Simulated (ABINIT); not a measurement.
# A GW chain in ABINIT: PtSe2 (P-3m1), part 2 of 3

Aim: the G0W0 gap of PtSe2 (P-3m1) on PBE, step by step.

ABINIT 10.8.3; PBE and many-body steps on it, plane waves. Known limits of the many-body steps: not at the basis limit; no spin polarisation; d states lean on the start; no spin-orbit coupling; coarse k mesh.

So far. Step 2 (Ground state): The gap is indirect, with the least direct gap 0.45 eV higher.

## Step 3: Bands along the symmetry lines

Level of this step: DFT, PBE, plane waves, norm-conserving pseudopotentials (ABINIT).

Levels along a band path, at the cheap level, show where the edges lie and whether the meshes to come will hold them.

The input, run.abi:

```
acell 3*1.0 Angstrom
rprim 
  3.717306547987 0.000000000003 0.000000000000
  -1.858653273996 3.219281904210 0.000000000000
  0.000000000000 0.000000000000 5.820074020000
ntypat 2
znucl 78 34
natom 3
typat 1 2 2
xred 
  0.000000000000 0.000000000000 0.000000000000
  0.666666666667 0.333333333333 0.774611840000
  0.333333333333 0.666666666667 0.225388160000
pp_dirpath "pseudos"
pseudos "Pt.upf, Se.upf"
ecut 48
iscf -2
irdden 1
kptopt 0
nkpt 75
kpt 
  0.00000000 0.00000000 0.00000000
  0.06250000 0.00000000 0.00000000
  0.12500000 0.00000000 0.00000000
  0.18750000 0.00000000 0.00000000
  0.25000000 0.00000000 0.00000000
  0.31250000 0.00000000 0.00000000
  0.37500000 0.00000000 0.00000000
  0.43750000 0.00000000 0.00000000
  0.50000000 0.00000000 0.00000000
  0.47916667 0.04166667 0.00000000
  0.45833333 0.08333333 0.00000000
  0.43750000 0.12500000 0.00000000
  0.41666666 0.16666666 0.00000000
  0.39583333 0.20833333 0.00000000
  0.37500000 0.25000000 0.00000000
  0.35416666 0.29166666 0.00000000
  0.33333333 0.33333333 0.00000000
  0.29166666 0.29166666 0.00000000
  0.25000000 0.25000000 0.00000000
  0.20833333 0.20833333 0.00000000
  0.16666666 0.16666666 0.00000000
  0.12500000 0.12500000 0.00000000
  0.08333333 0.08333333 0.00000000
  0.04166667 0.04166667 0.00000000
  0.00000000 0.00000000 0.00000000
  0.00000000 0.00000000 0.06250000
  0.00000000 0.00000000 0.12500000
  0.00000000 0.00000000 0.18750000
  0.00000000 0.00000000 0.25000000
  0.00000000 0.00000000 0.31250000
  0.00000000 0.00000000 0.37500000
  0.00000000 0.00000000 0.43750000
  0.00000000 0.00000000 0.50000000
  0.06250000 0.00000000 0.50000000
  0.12500000 0.00000000 0.50000000
  0.18750000 0.00000000 0.50000000
  0.25000000 0.00000000 0.50000000
  0.31250000 0.00000000 0.50000000
  0.37500000 0.00000000 0.50000000
  0.43750000 0.00000000 0.50000000
  0.50000000 0.00000000 0.50000000
  0.47916667 0.04166667 0.50000000
  0.45833333 0.08333333 0.50000000
  0.43750000 0.12500000 0.50000000
  0.41666666 0.16666666 0.50000000
  0.39583333 0.20833333 0.50000000
  0.37500000 0.25000000 0.50000000
  0.35416666 0.29166666 0.50000000
  0.33333333 0.33333333 0.50000000
  0.29166666 0.29166666 0.50000000
  0.25000000 0.25000000 0.50000000
  0.20833333 0.20833333 0.50000000
  0.16666666 0.16666666 0.50000000
  0.12500000 0.12500000 0.50000000
  0.08333333 0.08333333 0.50000000
  0.04166667 0.04166667 0.50000000
  0.00000000 0.00000000 0.50000000
  0.50000000 0.00000000 0.50000000
  0.50000000 0.00000000 0.43750000
  0.50000000 0.00000000 0.37500000
  0.50000000 0.00000000 0.31250000
  0.50000000 0.00000000 0.25000000
  0.50000000 0.00000000 0.18750000
  0.50000000 0.00000000 0.12500000
  0.50000000 0.00000000 0.06250000
  0.50000000 -0.00000000 0.00000000
  0.33333333 0.33333333 0.50000000
  0.33333333 0.33333333 0.43750000
  0.33333333 0.33333333 0.37500000
  0.33333333 0.33333333 0.31250000
  0.33333333 0.33333333 0.25000000
  0.33333333 0.33333333 0.18750000
  0.33333333 0.33333333 0.12500000
  0.33333333 0.33333333 0.06250000
  0.33333333 0.33333333 0.00000000
istwfk *1
nband 43
nbdbuf 5
tolwfr 1e-07
nstep 50
prtwf 0
prtvol 0
indata_prefix "in"
outdata_prefix "out"
tmpdata_prefix "tmp"
```

On the command line:

```bash
> OMP_NUM_THREADS=1 mpirun -n 4 abinit run.abi > log
```

Numbers of over 12 decimals in the logs are rounded to 6 here.

The program printed:

```text
.Version 10.8.3 of ABINIT. v10.8.2 released Aug 2026.

 Symmetries : space group P-3 m 1 (#164); Bravais hP (primitive hexag.)
[... echo of the input left out ...]
== DATASET  1 ==================================================================
-   mpi_nproc: 4, omp_nthreads: 1 (-1 if OMP is not activated)

--- !DatasetInfo
iteration_state: {dtset: 1, }
dimensions: {natom: 3, nkpt: 75, mband: 43, nsppol: 1, nspinor: 1, nspden: 1, mpw: 7494, }
cutoff_energies: {ecut:  48.0, pawecutdg:  -1.0, }
electrons: {nelect:   6.60000000E+01, charge:   0.00000000E+00, occopt:   1.00000000E+00, tsmear:   1.00000000E-02, }

 Real(R)+Recip(G) space primitive vectors, cartesian coordinates (Bohr,Bohr^-1):
 R(1)=  7.0246913  0.0000000  0.0000000  G(1)=  0.1423550  0.0821887  0.0000000
 R(2)= -3.5123457  6.0835611  0.0000000  G(2)=  0.0000000  0.1643774  0.0000000
 R(3)=  0.0000000  0.0000000 10.9983459  G(3)=  0.0000000  0.0000000  0.0909228
 Unit cell volume ucvol=  4.7001584E+02 bohr^3
 Angles (23,13,12)=  9.00000000E+01  9.00000000E+01  1.20000000E+02 degrees

 getcut: wavevector=  0.0000  0.0000  0.0000  ngfft=  45  45  72
         ecut(hartree)=     48.000   => boxcut(ratio)=   2.00835

--- Pseudopotential description ------------------------------------------------
- Pt Generated using ONCVPSP code by D. R. Hamann
- 78.00000  18.00000  171031                  znucl, zion, pspdat
12 -101130 3 -1 1374                          pspcod,pspxc,lmax,lloc,mmax
     nproj     2     2     2     2
  pspatm : epsatm=   26.54007382
         --- l  ekb(1:nproj) -->
             0   17.920611    1.727790
             1    8.059970    1.211854
             2    2.390249    0.351545
[...]
pspatm: atomic psp has been read  and splines computed

- Se Generated using ONCVPSP code by D. R. Hamann
- 34.00000  24.00000  171031                  znucl, zion, pspdat
12 -101130 2 -1 1214                          pspcod,pspxc,lmax,lloc,mmax
     nproj     2     2     2     0
  pspatm : epsatm=   25.39064422
         --- l  ekb(1:nproj) -->
[...]
pspatm: atomic psp has been read  and splines computed

--------------------------------------------------------------------------------

================================================================================
 prteigrs : about to open file out_EIG
 Non-SCF case, kpt    1 (  0.00000  0.00000  0.00000), residuals and eigenvalues=
  3.60E-08  3.08E-08  4.59E-08  5.85E-08  4.40E-08  5.90E-08  1.51E-08  1.92E-08
  8.06E-08  3.43E-08  6.74E-08  2.98E-08  8.22E-08  3.07E-08  4.27E-08  1.93E-08
  2.90E-08  3.05E-08  4.92E-08  3.06E-08  5.06E-08  6.17E-08  4.65E-08  7.33E-08
[...]
-7.4005E+00 -7.4005E+00 -5.1764E+00 -5.1764E+00 -5.1764E+00 -5.1764E+00
 -5.1750E+00 -5.1750E+00 -3.3877E+00 -1.7026E+00 -1.7026E+00 -1.7006E+00
 -1.5076E+00 -1.5076E+00 -1.5076E+00 -1.5076E+00 -1.5064E+00 -1.5064E+00
[...]
7.0690E-01
 Non-SCF case, kpt    3 (  0.12500  0.00000  0.00000), residuals and eigenvalues=
[...]
6.8046E-01
[...]
Non-SCF case, kpt   74 (  0.33333  0.33333  0.06250), residuals and eigenvalues=
[...]
7.6666E-01
 Non-SCF case, kpt   75 (  0.33333  0.33333  0.00000), residuals and eigenvalues=
[...]
1.6022E-01  2.0475E-01  2.0475E-01  2.8301E-01  2.8301E-01  4.2938E-01
  5.5956E-01  6.0052E-01  6.0052E-01  6.2807E-01  6.2807E-01  6.3740E-01
  7.6436E-01

--- !ResultsGS
iteration_state: {dtset: 1, }
comment   : Summary of ground state results
lattice_vectors:
- [  7.0246913,   0.0000000,   0.0000000, ]
- [ -3.5123457,   6.0835611,   0.0000000, ]
- [  0.0000000,   0.0000000,  10.9983459, ]
lattice_lengths: [   7.02469,    7.02469,   10.99835, ]
lattice_angles: [ 90.000,  90.000, 120.000, ] # degrees, (23, 13, 12)
lattice_volume:   4.7001584E+02
convergence: {deltae:  0.000E+00, res2:  0.000E+00, residm:  9.991E-08, diffor:  0.000E+00, }
etotal    :  -8.07159599E+02
entropy   :   0.00000000E+00
fermie    :   2.55706604E-01
cartesian_stress_tensor: null
pressure_GPa: null
xred      :
- [  0.0000E+00,   0.0000E+00,   0.0000E+00, Pt]
- [  6.6667E-01,   3.3333E-01,   7.7461E-01, Se]
- [  3.3333E-01,   6.6667E-01,   2.2539E-01, Se]
cartesian_forces: null
force_length_stats: {min: null, max: null, mean: null, }

 Integrated electronic density in atomic spheres:
 ------------------------------------------------
 Atom  Sphere_radius  Integrated_density
[...]
================================================================================

 ----iterations are completed or convergence reached----

 Mean square residual over all n,k,spin=   48.719E-09; max=  99.906E-09
 reduced coordinates (array xred) for    3 atoms
[...]
cartesian coordinates (angstrom) at end:
    1      0.000000     0.000000     0.000000
    2      1.858653     1.073094     4.508298
    3     -1.67e-12     2.146188     1.311776
 length scales=  1.889726125908  1.889726125908  1.889726125908 bohr
              =  1.000000000000  1.000000000000  1.000000000000 angstroms
 prteigrs : about to open file out_EIG
 Eigenvalues (hartree) for nkpt=  75  k points:
 kpt#   1, nband= 43, wtk=  1.00000, kpt=  0.0000  0.0000  0.0000 (reduced coord)
[...]
kpt#   2, nband= 43, wtk=  1.00000, kpt=  0.0625  0.0000  0.0000 (reduced coord)
[...]
kpt#   3, nband= 43, wtk=  1.00000, kpt=  0.1250  0.0000  0.0000 (reduced coord)
[...]
kpt#  74, nband= 43, wtk=  1.00000, kpt=  0.3333  0.3333  0.0625 (reduced coord)
[...]
0.62953    0.63712    0.76666
 kpt#  75, nband= 43, wtk=  1.00000, kpt=  0.3333  0.3333  0.0000 (reduced coord)
[...]
0.03657    0.05577    0.05578    0.10536    0.10536    0.14157    0.16022    0.20475
   0.20475    0.28301    0.28301    0.42938    0.55956    0.60052    0.60052    0.62807
   0.62807    0.63740    0.76436

== END DATASET(S) ==============================================================
================================================================================

 -outvars: echo values of variables after computation  --------
            nband          43
             nkpt          75
          spgroup         164
 [... the other variables as echoed above ...]

 Calculation completed.
```

It took 99 s on 4 MPI ranks of Arm Neoverse V2, shared host; peak memory 0.66 GiB.

Numbers from this step:

```yaml
gap: 0.6014 eV
k_of_the_valence_top: 0.0417, 0.0417, 0
k_of_the_conduction_bottom: 0.2917, 0.2917, 0
least_direct_gap: 1.230 eV
```

The gap is 0.601 eV, −0.141 eV from the run before at this level.

The electronic bands at the labelled points (eV, zero at the top of the highest filled band):

```
    point  band 30  band 31  band 32  band 33  band 34  band 35  band 36  band 37
        Γ    -2.11    -0.57    -0.57    -0.03     2.23     2.23     4.21     4.70
  halfway    -2.88    -1.44    -1.04    -0.78     1.31     2.07     5.20     6.54
        M    -2.86    -2.64    -2.55    -2.50     1.42     2.35     4.67     5.86
  halfway    -2.95    -2.88    -2.09    -1.39     1.19     1.28     4.84     7.29
        K    -3.14    -2.63    -1.42    -1.42     0.71     0.71     4.69     8.23
  halfway    -2.89    -1.68    -1.59    -0.27     1.05     1.72     5.68     7.29
        Γ    -2.11    -0.57    -0.57    -0.03     2.23     2.23     4.21     4.70
  halfway    -2.12    -0.81    -0.63    -0.63     2.36     2.36     4.79     5.20
        A    -2.14    -1.53    -0.69    -0.69     2.49     2.49     5.06     6.09
  halfway    -2.82    -1.21    -0.92    -0.88     0.76     1.83     4.98     6.66
        L    -2.90    -2.61    -2.34    -1.49     1.86     1.94     4.22     5.27
  halfway    -2.97    -2.94    -1.77    -1.67     1.52     2.03     5.05     6.14
        H    -3.16    -3.12    -1.78    -1.78     1.76     1.76     6.36     7.07
  halfway    -2.83    -1.34    -1.10    -1.03     0.91     1.42     5.72     6.86
        A    -2.14    -1.53    -0.69    -0.69     2.49     2.49     5.06     6.09
jump to L    -2.90    -2.61    -2.34    -1.49     1.86     1.94     4.22     5.27
  halfway    -2.90    -2.62    -2.44    -1.98     1.78     2.10     4.10     5.72
        M    -2.86    -2.64    -2.55    -2.50     1.42     2.35     4.67     5.86
jump to H    -3.16    -3.12    -1.78    -1.78     1.76     1.76     6.36     7.07
  halfway    -3.14    -2.88    -1.62    -1.62     1.22     1.22     5.38     8.06
        K    -3.14    -2.63    -1.42    -1.42     0.71     0.71     4.69     8.23
```

## Step 4: Empty states on the mesh, 3×3×2 mesh, 476 bands

The sums over transitions need many empty states on a uniform mesh; this step solves for them.

The input, run.abi:

```
acell 3*1.0 Angstrom
rprim 
  3.717306547987 0.000000000003 0.000000000000
  -1.858653273996 3.219281904210 0.000000000000
  0.000000000000 0.000000000000 5.820074020000
ntypat 2
znucl 78 34
natom 3
typat 1 2 2
xred 
  0.000000000000 0.000000000000 0.000000000000
  0.666666666667 0.333333333333 0.774611840000
  0.333333333333 0.666666666667 0.225388160000
pp_dirpath "pseudos"
pseudos "Pt.upf, Se.upf"
ecut 48
ngkpt 3 3 2
nshiftk 1
shiftk 0 0 0
kptopt 1
chksymbreak 0
iscf -2
irdden 1
istwfk *1
nband 476
nbdbuf 42
tolwfr 1e-09
nstep 60
prtvol 0
indata_prefix "in"
outdata_prefix "out"
tmpdata_prefix "tmp"
```

The program printed:

```text
.Version 10.8.3 of ABINIT. v10.8.2 released Aug 2026.

 Symmetries : space group P-3 m 1 (#164); Bravais hP (primitive hexag.)
[... echo of the input left out ...]
== DATASET  1 ==================================================================
-   mpi_nproc: 4, omp_nthreads: 1 (-1 if OMP is not activated)

--- !DatasetInfo
iteration_state: {dtset: 1, }
dimensions: {natom: 3, nkpt: 6, mband: 476, nsppol: 1, nspinor: 1, nspden: 1, mpw: 7482, }
cutoff_energies: {ecut:  48.0, pawecutdg:  -1.0, }
electrons: {nelect:   6.60000000E+01, charge:   0.00000000E+00, occopt:   1.00000000E+00, tsmear:   1.00000000E-02, }

 Real(R)+Recip(G) space primitive vectors, cartesian coordinates (Bohr,Bohr^-1):
 R(1)=  7.0246913  0.0000000  0.0000000  G(1)=  0.1423550  0.0821887  0.0000000
 R(2)= -3.5123457  6.0835611  0.0000000  G(2)=  0.0000000  0.1643774  0.0000000
 R(3)=  0.0000000  0.0000000 10.9983459  G(3)=  0.0000000  0.0000000  0.0909228
 Unit cell volume ucvol=  4.7001584E+02 bohr^3
 Angles (23,13,12)=  9.00000000E+01  9.00000000E+01  1.20000000E+02 degrees

 getcut: wavevector=  0.0000  0.0000  0.0000  ngfft=  45  45  72
         ecut(hartree)=     48.000   => boxcut(ratio)=   2.00835

--- Pseudopotential description ------------------------------------------------
- Pt Generated using ONCVPSP code by D. R. Hamann
- 78.00000  18.00000  171031                  znucl, zion, pspdat
12 -101130 3 -1 1374                          pspcod,pspxc,lmax,lloc,mmax
     nproj     2     2     2     2
  pspatm : epsatm=   26.54007382
         --- l  ekb(1:nproj) -->
             0   17.920611    1.727790
             1    8.059970    1.211854
             2    2.390249    0.351545
[...]
pspatm: atomic psp has been read  and splines computed

- Se Generated using ONCVPSP code by D. R. Hamann
- 34.00000  24.00000  171031                  znucl, zion, pspdat
12 -101130 2 -1 1214                          pspcod,pspxc,lmax,lloc,mmax
     nproj     2     2     2     0
  pspatm : epsatm=   25.39064422
         --- l  ekb(1:nproj) -->
[...]
pspatm: atomic psp has been read  and splines computed

--------------------------------------------------------------------------------

================================================================================
 prteigrs : about to open file out_EIG
 Non-SCF case, kpt    1 (  0.00000  0.00000  0.00000), residuals and eigenvalues=
  3.85E-10  3.69E-10  1.62E-10  8.58E-11  1.41E-10  1.97E-10  7.92E-11  1.44E-10
  6.59E-10  8.08E-10  8.38E-10  6.89E-10  5.59E-10  4.57E-10  4.21E-10  5.39E-10
  7.18E-10  8.44E-10  8.99E-10  5.80E-10  5.46E-10  4.74E-10  8.99E-11  7.70E-11
[...]
1.76E-03  1.51E-03  2.90E-03  9.79E-03
 -7.4005E+00 -7.4005E+00 -5.1764E+00 -5.1764E+00 -5.1764E+00 -5.1764E+00
 -5.1750E+00 -5.1750E+00 -3.3877E+00 -1.7026E+00 -1.7026E+00 -1.7006E+00
 -1.5076E+00 -1.5076E+00 -1.5076E+00 -1.5076E+00 -1.5064E+00 -1.5064E+00
[...]
7.0546E+00  7.0563E+00  7.0757E+00  7.0760E+00  7.0815E+00  7.0960E+00
  7.1136E+00  7.1195E+00  7.1349E+00  7.1452E+00  7.1539E+00  7.1570E+00
  7.1590E+00  7.1766E+00
 prteigrs : prtvol=0 or 1, do not print more k-points.

--- !ResultsGS
iteration_state: {dtset: 1, }
comment   : Summary of ground state results
lattice_vectors:
- [  7.0246913,   0.0000000,   0.0000000, ]
- [ -3.5123457,   6.0835611,   0.0000000, ]
- [  0.0000000,   0.0000000,  10.9983459, ]
lattice_lengths: [   7.02469,    7.02469,   10.99835, ]
lattice_angles: [ 90.000,  90.000, 120.000, ] # degrees, (23, 13, 12)
lattice_volume:   4.7001584E+02
convergence: {deltae:  0.000E+00, res2:  0.000E+00, residm:  9.994E-10, diffor:  0.000E+00, }
etotal    :  -8.07159599E+02
entropy   :   0.00000000E+00
fermie    :   2.55706604E-01
cartesian_stress_tensor: null
pressure_GPa: null
xred      :
- [  0.0000E+00,   0.0000E+00,   0.0000E+00, Pt]
- [  6.6667E-01,   3.3333E-01,   7.7461E-01, Se]
- [  3.3333E-01,   6.6667E-01,   2.2539E-01, Se]
cartesian_forces: null
force_length_stats: {min: null, max: null, mean: null, }

 Integrated electronic density in atomic spheres:
 ------------------------------------------------
 Atom  Sphere_radius  Integrated_density
[...]
================================================================================

 ----iterations are completed or convergence reached----

 Mean square residual over all n,k,spin=   35.388E-11; max=  99.938E-11
 reduced coordinates (array xred) for    3 atoms
[...]
0.666666666667      0.333333333333      0.774611840000
       0.333333333333      0.666666666667      0.225388160000

 cartesian coordinates (angstrom) at end:
    1      0.000000     0.000000     0.000000
    2      1.858653     1.073094     4.508298
    3     -1.67e-12     2.146188     1.311776
 length scales=  1.889726125908  1.889726125908  1.889726125908 bohr
              =  1.000000000000  1.000000000000  1.000000000000 angstroms
 prteigrs : about to open file out_EIG
 Eigenvalues (hartree) for nkpt=   6  k points:
 kpt#   1, nband=476, wtk=  0.05556, kpt=  0.0000  0.0000  0.0000 (reduced coord)
[...]
6.97258    7.00868    7.00869    7.02410    7.02988    7.02991    7.05457    7.05633
   7.07573    7.07597    7.08154    7.09602    7.11357    7.11954    7.13491    7.14517
   7.15391    7.15698    7.15899    7.17655
 prteigrs : prtvol=0 or 1, do not print more k-points.

== END DATASET(S) ==============================================================
================================================================================

 -outvars: echo values of variables after computation  --------
            nband         476
             nkpt           6
          spgroup         164
 [... the other variables as echoed above ...]

 Calculation completed.
```

It took 8.7 min on 4 MPI ranks; peak memory 0.73 GiB; 35 min of CPU time.

Numbers from this step:

```
gap                                                           : 0.7429 eV
k of the valence top                                          : 0, 0, 0
k of the conduction bottom                                    : 0.3333, 0.3333, 0
least direct gap                                              : 2.107 eV
k points computed                                             : 6
lowest point of the top converged band, above the valence top : 175.3260 eV
```

On this mesh the gap is 0.743 eV.

(Continued in part 3 of 3.)

[Paths, hosts, dates, memory and timing lines, banners, echoed tables and standing remarks are left out of the program output.]

[Logs are printed without paths, hosts, clocks, repeated set-up lines and the standing remarks that a program may print on its own settings, such as how far it seeks lower states.]

[Runs of the session that timed out or met a known fault of the program may be left out.]

[Hosts, paths, dates, database ids (printed as entryN), source tags and the programs' standing remarks are cut or masked in the printed files.]

[G0W0 gaps are taken among the corrected bands and points alone; a level outside them can change the order at an edge.]

[Where the unnamed code stands beside ABINIT at settings called matched, ABINIT's density can come from a denser mesh and the files from another edition; pairs whose starting gaps differed by over 0.03 eV were left out, so agreement reads better than it is.]
